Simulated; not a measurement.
# H_i (bond centre, by S) (+1) in a 56-atom cell of SrAl2S4 (Cccm), part 2 of 2

Wanted: the geometry of H_i (bond centre, by S) at charge +1 in SrAl2S4 (Cccm), and the states that it brings. We take a cell of 56 host atoms with 1 H put in.

Plane-wave PAW DFT, PBEsol; relaxation and single points of a defect supercell at fixed charge in a uniform background.

So far: The starting structure; Geometry, PBEsol.

## 3. Single point on the relaxed structure

Level of this step: plane-wave PAW DFT, PBEsol; single point of a charged defect supercell on the structure relaxed with PBEsol.

This run also reports how far each state near the gap is spread.

qp1.point/input.yaml reads:

```yaml
crystal:
  checkpoint: "../qp1.relax_smeared.run"
  host: checkpoint
total_charge: 1
basis:
  ecutwfc: 420
  xc_grid: 2
hamiltonian:
  xc: pbesol
kpoints:
  mp_grid: { grid: [1, 1, 1] }
scf:
  occupations: { method: fermi_dirac, width: 0.01 }
  max_iter: 60
output:
  forces: true
  eigenvalues: true
  charged_corrections:
    epsilon: [5.15, 4.65, 4.64]
    static_epsilon: [9.32, 8.46, 7.92]
    defect_position: [0.351651, 0.648349, 0.484073]
  eigenstates: { localisation: true }
  populations: true
  band_densities: [{ bands: [v1, v1] }, { bands: [c1, c1] }]
  write_density: true
  write_potential: true
  volumetric_format: npy
checkpoint:
  read: "../qp1.relax_smeared.run"
  write: "../qp1.point.run"
  compress: false
  write_wavefunctions: false
  write_every: 100000
```

Command:

```sh
> dft run input.yaml --threads 4 --pin off --max-ram 7536MiB --backend cpu --events-out ev --progress --plain --runs-dir out
```

Numbers of over 12 decimals in the logs are rounded to 6 here.

Output:

```text
[...]
crystal.checkpoint: the structure is that of <dir>, a `relax` run, at its step 21: its result, under pbesol at a charge of 1 e; 57 atoms read, 0 with a starting moment; crystal.structure_sha256 for this input is
[...]
Crystal: 57 atoms, lattice volume = 1277.713 Å³
Basis set: ecut = 420 eV, 24919 PW (Γ), exchange–correlation on 200×162×160 points (8 copies of the dense FFT grid, shifted against one another)
Bands: 217, of which v1, the nominal top of the filled ones, is band 160 counted from 1 (159 counted from 0)
Symmetry: 1 space group operations
[...]
k-points: 1
[...]
SCF iter   1: F=—  HF=-64750.197698 eV  |F-HF|=—  |Δ(HF+E_count)|=         —  Δρ=1.10e-6  dr2=3.18e-8  ethr=3.14e-11  ⟨swp⟩=4.0  Hψ=528  notcnv=0
[...]
SCF iter   2: F=-64750.197698 eV  HF=-64750.197698 eV  |F-HF|=6.75e-9  |Δ(HF+E_count)|=   4.49e-9  Δρ=6.08e-7  dr2=8.48e-9  ethr=9.93e-12  ⟨swp⟩=8.0  Hψ=1269  notcnv=0
SCF 1 converged in 2 iterations: F = -64750.197698 eV  dr2 = 8.48e-9
[...]
SCF converged after 2 iterations
Free energy (F): -64750.197698 eV
[...]
Internal energy: -64750.197698 eV  (E = F + TS)
E sigma→0 (E₀):  -64750.197698 eV
Fermi energy:    6.200628 eV
[...]
--- Forces (eV/Å), atoms counted from 1 ---
  atom   1  Sr     0.00017133     0.00021647    -0.00096415
  atom   2  Sr     0.00154095    -0.00160337     0.00170404
  [... 7 atoms left out ...]
  atom  10  Al     0.00307956    -0.00329739     0.00269959
  [... 2 atoms left out ...]
  atom  13  Al     0.00153174     0.00334977    -0.00040050
  [... 12 atoms left out ...]
  atom  26  S     -0.00485168     0.00056119     0.00456693
  [... 2 atoms left out ...]
  atom  29  S      0.00004725     0.00052084     0.00038246
  [... 1 atom left out ...]
  atom  31  S     -0.00135236    -0.00110029    -0.00014403
  [... 9 atoms left out ...]
  atom  41  S      0.00015308     0.00088718    -0.00129079
  [... 5 atoms left out ...]
  atom  47  S      0.00027725    -0.00120231     0.00119495
  [... 2 atoms left out ...]
  atom  50  S     -0.00043076     0.00139290    -0.00081560
  [... 2 atoms left out ...]
  atom  53  S     -0.00101617    -0.00098702    -0.00053449
  [... 3 atoms left out ...]
  atom  57  H      0.00191839    -0.00409300    -0.00514822
  max |Σ_I F_I| component: 9.61e-6 eV/Å
[...]
F Makov-Payne    = n/a  (the rows are of the electrons' constant alone; dft place-levels tells what screens the charge)
[...]
--- Band table (eV) ---
[...]
--- Löwdin populations: 57 sites ---
  site symbol       q [e]
     0     Sr      8.3063
     1     Sr      8.3076
  [... 7 atoms left out ...]
     9     Al      2.4299
  [... 2 atoms left out ...]
    12     Al      2.4577
  [... 12 atoms left out ...]
    25      S      6.1978
  [... 2 atoms left out ...]
    28      S      6.5239
  [... 1 atom left out ...]
    30      S      6.5813
  [... 9 atoms left out ...]
    40      S      6.5668
  [... 5 atoms left out ...]
    46      S      6.5347
  [... 2 atoms left out ...]
    49      S      6.5653
  [... 2 atoms left out ...]
    52      S      6.5390
  [... 3 atoms left out ...]
    56      H      0.8716
  spilling = 0.012267 (of n_electrons = 320.000000)
--- Band densities, each state counted as filled ---
  window                                       electrons  max residual (eV)  cut levels
  bands: [v1, v1]                               2.000000             1.8e-9           0
  bands: [c1, c1]                               2.000000             4.7e-5           0
```

Wall time 5 s (4 threads of Arm Neoverse V2, shared host); peak memory 1.3 GiB; 18 s of CPU time.

From eigenstates.tsv, first k-point; energies on the run's zero. The participation number counts the atoms that a state is spread over, of 57; bands count from 0.

| spin | band | energy (eV) | occupation | participation | largest share on | share |
| --- | --- | --- | --- | --- | --- | --- |
| both | 154 | 4.217 | 2.00 | 40.2 | S31 | 0.03 |
| both | 155 | 4.291 | 2.00 | 23.2 | S27 | 0.08 |
| both | 156 | 4.322 | 2.00 | 25.8 | S53 | 0.08 |
| both | 157 | 4.327 | 2.00 | 26.5 | S55 | 0.08 |
| both | 158 | 4.442 | 2.00 | 19.1 | S55 | 0.07 |
| both | 159 | 4.490 | 2.00 | 19.0 | S39 | 0.07 |
| both | 160 | 7.911 | 0.00 | 11.3 | H57 | 0.20 |
| both | 161 | 8.311 | 0.00 | 37.3 | Sr6 | 0.07 |
| both | 162 | 8.370 | 0.00 | 33.4 | Al13 | 0.08 |
| both | 163 | 8.482 | 0.00 | 38.7 | Sr2 | 0.06 |
| both | 164 | 8.568 | 0.00 | 32.7 | Al12 | 0.07 |

Under PBEsol at the zone centre alone, the highest filled state is spread over 19 of 57 atoms, and the lowest empty one, 3.42 eV above it, is spread over 11 of 57 atoms.

Löwdin populations of the atoms near the centre, and their excess over far atoms of the same element, which can also hold differences between inequivalent host sites (the log counts sites from 0):

| atom | distance from the centre (Å) | electrons | excess |
| --- | --- | --- | --- |
| S26 | 1.04 | 6.198 | -0.369 |
| Al13 | 1.31 | 2.458 | 0.011 |
| H57 | 1.84 | 0.872 | - |
| Al10 | 2.51 | 2.430 | -0.017 |
| S29 | 2.70 | 6.524 | -0.043 |
| S47 | 3.00 | 6.535 | -0.032 |
| S53 | 3.10 | 6.539 | -0.028 |
| S31 | 3.49 | 6.581 | 0.014 |

Smooth density of the highest filled band in the ac plane at fractional y = 0.648, through the centre, with atoms of Sr and Al and S and H within 0.45 Å of it.

Values in units of 1e-2 Å⁻³, 13 rows by 16 columns, each cell a mean:
```
0.0 0.0 0.0 0.0 0.0 0.0 0.0 0.0 0.0 0.0 0.0 0.0 0.1 0.9 0.6 0.0
0.0 0.1 0.0 0.0 0.0 0.0 0.0 0.0 0.0 0.0 0.0 0.0 0.0 0.0 0.1 0.0
0.3 0.1 0.0 0.0 0.0 0.0 0.0 0.0 0.0 0.0 0.0 0.0 0.0 0.0 0.0 0.0
0.5 0.4 0.1 0.0 0.0 0.0 0.0 0.0 0.0 0.0 0.0 0.0 0.3 0.3 0.1 0.4
1.9 0.6 0.1 0.0 0.0 0.0 0.0 0.0 0.0 0.0 0.0 0.0 0.6 3.7 0.9 0.3
0.4 0.7 0.1 0.0 0.0 0.0 0.0 0.0 0.0 0.0 0.0 0.0 1.0 2.3 2.8 0.3
0.0 0.1 0.1 0.0 0.0 0.0 0.0 0.0 0.0 0.0 0.0 0.0 0.3 2.4 0.8 0.2
0.0 0.0 0.0 0.0 0.0 0.0 0.0 0.0 0.0 0.0 0.0 0.0 0.0 0.3 0.4 0.0
0.1 0.1 0.0 0.0 0.0 0.0 0.0 0.0 0.0 0.0 0.0 0.0 0.0 0.0 0.0 0.0
0.4 0.2 0.0 0.0 0.0 0.0 0.0 0.0 0.0 0.0 0.0 0.0 0.1 0.0 0.0 0.1
1.1 0.3 0.1 0.0 0.0 0.0 0.0 0.0 0.0 0.0 0.0 0.0 0.7 1.4 0.2 0.5
1.1 0.7 0.0 0.0 0.0 0.0 0.0 0.0 0.0 0.0 0.0 0.1 0.6 3.4 2.2 0.1
0.1 0.3 0.1 0.0 0.0 0.0 0.0 0.0 0.0 0.0 0.0 0.0 0.8 2.5 1.2 0.3
```
Columns run along a (14.7 Å), rows up along c (11.9 Å). Atoms in or near the plane, at fractional coordinates: Sr at (0.12, 0.37), Sr at (0.11, 0.89), Al at (0.38, 0.36), Al at (0.38, 0.88), Al at (0.87, 0.37), Al at (0.87, 0.87), S at (0.32, 0.09), S at (0.31, 0.59), S at (0.84, 0.08), S at (0.84, 0.57), H at (0.42, 0.57).

Smooth density of the lowest empty band in the ac plane at fractional y = 0.648, through the centre, with atoms of Sr and Al and S and H within 0.45 Å of it.

Values in Å⁻³, 13 rows by 16 columns, each cell a mean:
```
0.00 0.00 0.00 0.00 0.00 0.00 0.00 0.00 0.00 0.00 0.00 0.00 0.00 0.00 0.00 0.00
0.00 0.00 0.00 0.00 0.00 0.00 0.00 0.00 0.00 0.00 0.00 0.00 0.00 0.00 0.00 0.00
0.00 0.00 0.00 0.00 0.00 0.00 0.00 0.00 0.00 0.00 0.00 0.00 0.00 0.00 0.01 0.00
0.01 0.00 0.01 0.01 0.02 0.00 0.00 0.01 0.01 0.00 0.00 0.00 0.00 0.00 0.00 0.00
0.01 0.01 0.01 0.05 0.05 0.04 0.04 0.02 0.01 0.00 0.00 0.00 0.00 0.00 0.00 0.00
0.00 0.00 0.01 0.04 0.08 0.04 0.12 0.15 0.02 0.00 0.00 0.00 0.00 0.00 0.00 0.00
0.00 0.00 0.00 0.01 0.03 0.02 0.03 0.06 0.04 0.01 0.00 0.00 0.00 0.00 0.00 0.00
0.00 0.00 0.00 0.00 0.01 0.00 0.02 0.00 0.01 0.01 0.00 0.00 0.00 0.00 0.00 0.00
0.00 0.00 0.00 0.00 0.00 0.00 0.00 0.00 0.00 0.00 0.00 0.00 0.00 0.00 0.00 0.00
0.00 0.00 0.00 0.00 0.00 0.00 0.00 0.00 0.00 0.00 0.00 0.00 0.00 0.00 0.00 0.00
0.00 0.00 0.00 0.00 0.00 0.00 0.00 0.00 0.00 0.00 0.00 0.00 0.00 0.00 0.00 0.00
0.00 0.00 0.00 0.00 0.00 0.00 0.00 0.00 0.00 0.00 0.00 0.00 0.00 0.00 0.00 0.00
0.00 0.00 0.00 0.00 0.00 0.00 0.00 0.00 0.00 0.00 0.00 0.00 0.00 0.00 0.00 0.00
```
Columns run along a (14.7 Å), rows up along c (11.9 Å). Atoms in or near the plane, at fractional coordinates: Sr at (0.12, 0.37), Sr at (0.11, 0.89), Al at (0.38, 0.36), Al at (0.38, 0.88), Al at (0.87, 0.37), Al at (0.87, 0.87), S at (0.32, 0.09), S at (0.31, 0.59), S at (0.84, 0.08), S at (0.84, 0.57), H at (0.42, 0.57).

Electrostatic potential energy in the ac plane at fractional y = 0.648, through the centre, with atoms of Sr and Al and S and H within 0.45 Å of it. With pseudopotentials it is smooth inside the atoms' cores, unlike the true potential.

Ten even steps from '0' (-34 eV) to '9' (10 eV), each cell a mean:
```
63124789998765678899999999999998766777898
73000168999755556899999999999998545568998
86100016899865665689999999999998656756899
98630004799986555579999999999999865665689
99986446789999765578999999999999987555688
78898888889999988888889999999999999877787
32589999888899999987435899999999999999987
41148999986568999998511489999998889999998
86346999984001588899852268999997313699999
99878999996111043379997678999998301148999
99999999998620014138999999999999721105899
88889999999875336778999999999999874114899
76446899998766778999999999999998666777898
74000378998754457899999999999997545568999
86100026899865655789999999999998656756899
98620003789985565579999999999999865665789
99874214789998655578999999999999987555688
78898777789999987788788999999999999877787
33589998899999999988534799999999999999987
51258999998778999999721379999998789999998
86457999998521479999974358999997312699999
99888999999610027999998878999998301148999
88999999999861003899999999999999721105899
77778999999887424799999999999999874114898
```
Columns run along a (14.7 Å; values clipped at the 3rd and 97th percentile), rows up along c (11.9 Å). Atoms in or near the plane, at fractional coordinates: Sr at (0.12, 0.37), Sr at (0.11, 0.89), Al at (0.38, 0.36), Al at (0.38, 0.88), Al at (0.87, 0.37), Al at (0.87, 0.87), S at (0.32, 0.09), S at (0.31, 0.59), S at (0.84, 0.08), S at (0.84, 0.57), H at (0.42, 0.57).

## 4. Another attempt

The same state is set up once more, with less care.

qp1.try0/input.yaml reads:

```yaml
crystal:
  lattice:
    - [0.0, 10.36681709, 10.41477452]
    - [5.91708563, 0.0, 10.41477452]
    - [5.91708563, 10.36681709, 0.0]
  atoms:
    - { symbol: Sr, position: [0.37234461, 0.87886613, 0.12434151] }
    - { symbol: Sr, position: [0.36299685, 0.9006828, 0.63919417] }
[... 3 atom lines left out ...]
    - { symbol: Sr, position: [0.11105132, 0.62653283, 0.89269253] }
[... 3 atom lines left out ...]
    - { symbol: Al, position: [0.10857306, 0.89291793, 0.61802295] }
    - { symbol: Al, position: [0.62049713, 0.3797132, 0.11373355] }
[... 1 atom line left out ...]
    - { symbol: Al, position: [0.38116849, 0.61424317, 0.36389992] }
[... 12 atom lines left out ...]
    - { symbol: S, position: [0.31382038, 0.65596408, 0.59181732] }
[... 2 atom lines left out ...]
    - { symbol: S, position: [0.17352103, 0.82438045, 0.40832173] }
[... 1 atom line left out ...]
    - { symbol: S, position: [0.67366491, 0.32308831, 0.40893079] }
[... 9 atom lines left out ...]
    - { symbol: S, position: [0.41426347, 0.91712696, 0.33898624] }
[... 5 atom lines left out ...]
    - { symbol: S, position: [0.58161433, 0.58273956, 0.16476101] }
[... 2 atom lines left out ...]
    - { symbol: S, position: [0.07919443, 0.58686515, 0.66882417] }
[... 2 atom lines left out ...]
    - { symbol: S, position: [0.41716171, 0.41424864, 0.32191526] }
[... 3 atom lines left out ...]
    - { symbol: H, position: [0.42316664, 0.64437363, 0.56987417] }
  host:
    repeats: [1, 1, 1]
    atoms:
      - { symbol: Sr, position: [0.375, 0.875, 0.125] }
      - { symbol: Sr, position: [0.375, 0.875, 0.625] }
      # ... 54 more atoms of the perfect host
total_charge: 1
basis:
  ecutwfc: 420
  xc_grid: 2
hamiltonian:
  xc: pbesol
kpoints:
  mp_grid: { grid: [1, 1, 1] }
scf:
  occupations: { method: gaussian, width: 1.0 }
  max_iter: 60
output:
  forces: true
  eigenvalues: true
  charged_corrections:
    epsilon: [5.15, 4.65, 4.64]
    static_epsilon: [9.32, 8.46, 7.92]
    defect_position: [0.351651, 0.648349, 0.484073]
```

Output:

```text
[...]
band count auto-derived: 246 (N_el = 320.0; filled up to band 160; 217 by the electrons, moments and atoms)
[...]
Crystal: 57 atoms, lattice volume = 1277.713 Å³
Basis set: ecut = 420 eV, 24919 PW (Γ), exchange–correlation on 200×162×160 points (8 copies of the dense FFT grid, shifted against one another)
Bands: 246, of which v1, the nominal top of the filled ones, is band 160 counted from 1 (159 counted from 0)
Symmetry: 1 space group operations
[...]
k-points: 1
[...]
SCF iter   1: F=—  HF=-64750.310633 eV  |F-HF|=—  |Δ(HF+E_count)|=         —  Δρ=3.45e-3  dr2=3.00e-1  ethr=1.77e-3  ⟨swp⟩=14.0  Hψ=1898  notcnv=0
[...]
SCF iter   8: F=-64750.215400 eV  HF=-64750.215400 eV  |F-HF|=1.05e-7  |Δ(HF+E_count)|=   1.40e-6  Δρ=1.78e-6  dr2=5.63e-8  ethr=3.13e-11  ⟨swp⟩=17.0  Hψ=1601  notcnv=0
SCF 1 converged in 8 iterations: F = -64750.215400 eV  dr2 = 5.63e-8
[...]
SCF converged after 8 iterations
Free energy (F): -64750.215400 eV
[...]
Internal energy: -64750.041118 eV  (E = F + TS)
E sigma→0 (E₀):  -64750.128259 eV
Entropy (-TS):   -0.174282 eV (-3.058 meV/atom)
Fermi energy:    6.327279 eV
[...]
--- Forces (eV/Å), atoms counted from 1 ---
  atom   1  Sr     0.00112582     0.00319002    -0.00706944
  atom   2  Sr    -0.00702552    -0.00370216    -0.01179385
  [... 7 atoms left out ...]
  atom  10  Al    -0.01726825     0.01155895    -0.00832656
  [... 2 atoms left out ...]
  atom  13  Al     0.02489182     0.01646930    -0.00483315
  [... 12 atoms left out ...]
  atom  26  S      0.01153642    -0.04486708    -0.02721439
  [... 2 atoms left out ...]
  atom  29  S     -0.00491751    -0.01366439     0.00445612
  [... 1 atom left out ...]
  atom  31  S     -0.00485907     0.00067396    -0.00096520
  [... 9 atoms left out ...]
  atom  41  S     -0.00011525     0.00052933     0.00209354
  [... 5 atoms left out ...]
  atom  47  S     -0.00553107    -0.00170050     0.00499343
  [... 2 atoms left out ...]
  atom  50  S     -0.00004468     0.00012124    -0.00581152
  [... 2 atoms left out ...]
  atom  53  S     -0.00645357    -0.00174936    -0.00297756
  [... 3 atoms left out ...]
  atom  57  H     -0.01004373     0.02679320     0.03880310
  max |Σ_I F_I| component: 6.83e-5 eV/Å
[...]
--- Band table (eV) ---
[...]
```

It took 9 s on 4 threads; peak memory 1.4 GiB.

Reading the cycles: dr2 is the Hartree energy of the density residual (eV), the measure of convergence; HF is the Harris–Foulkes estimate of the energy, which meets the free energy F at convergence.

The run finished. A setting was moved off its sound value on purpose, so it serves as a test and not as the result.

The fault put into the input: a smearing of electronvolts.

What was changed: scf.occupations = {"method": "gaussian", "width": 1.0}.

Its energy stands 0.018 eV below that of the sound run, in free energy, which holds the smearing's entropy term.

From the caveats of place-levels on the PBEsol run of this state at the zone centre alone, each cut to its opening words:

- charge +1: it parts from the run at its places by a charge that spreads by about 2 Å along one vector (1.6 Å or more is wide), by the spins about the atoms, where the [...]
- charge +1: its only k-point is the zone centre, where a defect's energies can be off by tenths of an eV or more
- charge +1: its displacements don't fall off away from the defect: farther atoms stand 0.039 Å off the host's places

## 5. Outcome

```json
{
 "charge": "+1",
 "total moment": "none, the run has no spin polarisation",
 "energy gained in the first finished relaxation of this state as set up": "8.39 eV, from the start as set up",
 "largest displacement from the places given at the start": "1.84 Å",
 "neighbours of H57": "S 1.38, S 2.66, Sr 2.81, Al 2.95, Al 3.02, S 3.09 Å",
 "highest filled state at the first k-point": "spread over 19 of 57 atoms",
 "lowest empty state at the first k-point": "3.42 eV above it, spread over 11 of 57 atoms"
}
```

What this shows: At charge +1 the cell relaxes by 8.39 eV from its start (a figure that depends in part on that start) in its first finished relaxation; after the last one (PBEsol) atoms stand up to 1.84 Å from the places given at the start; at the first k-point the highest filled state is spread over 19 of 57 atoms and the lowest empty one lies 3.42 eV above it. place-levels (PBEsol) holds charge +1 at 0 μB. The energy fell by 8.390 eV from the randomly displaced start; against the sites as typed, H57 ends farthest off, by 1.84 Å, once the mean shift is taken out. H57 ends 1.84 Å from where it was put, so the defect's name tells the start alone. Against a neutral run at the same places, place-levels reads the difference in charge as wide (1.95 Å where it is widest against the cell, wide from 1.60 Å); the carrier so read can be that of either run. Limits: sampling at the zone centre alone can move energies of charged and open-shell states by tenths of an eV or more in cells of this size; PBEsol makes the gap too small and tends to spread out bound carriers.

[Logs are printed without paths, hosts, clocks, repeated set-up lines and the standing remarks that a program may print on its own settings, such as how far it seeks lower states.]

[Hosts, paths, dates, database ids (printed as entryN), source tags and the programs' standing remarks are cut or masked in the printed files.]

[A defect's name tells the site on which it was built; relaxed atoms can leave that site.]

[For some hosts the program warned that the k-mesh of the response run may be too coarse for force constants and the static dielectric constant; such warnings are not shown here.]
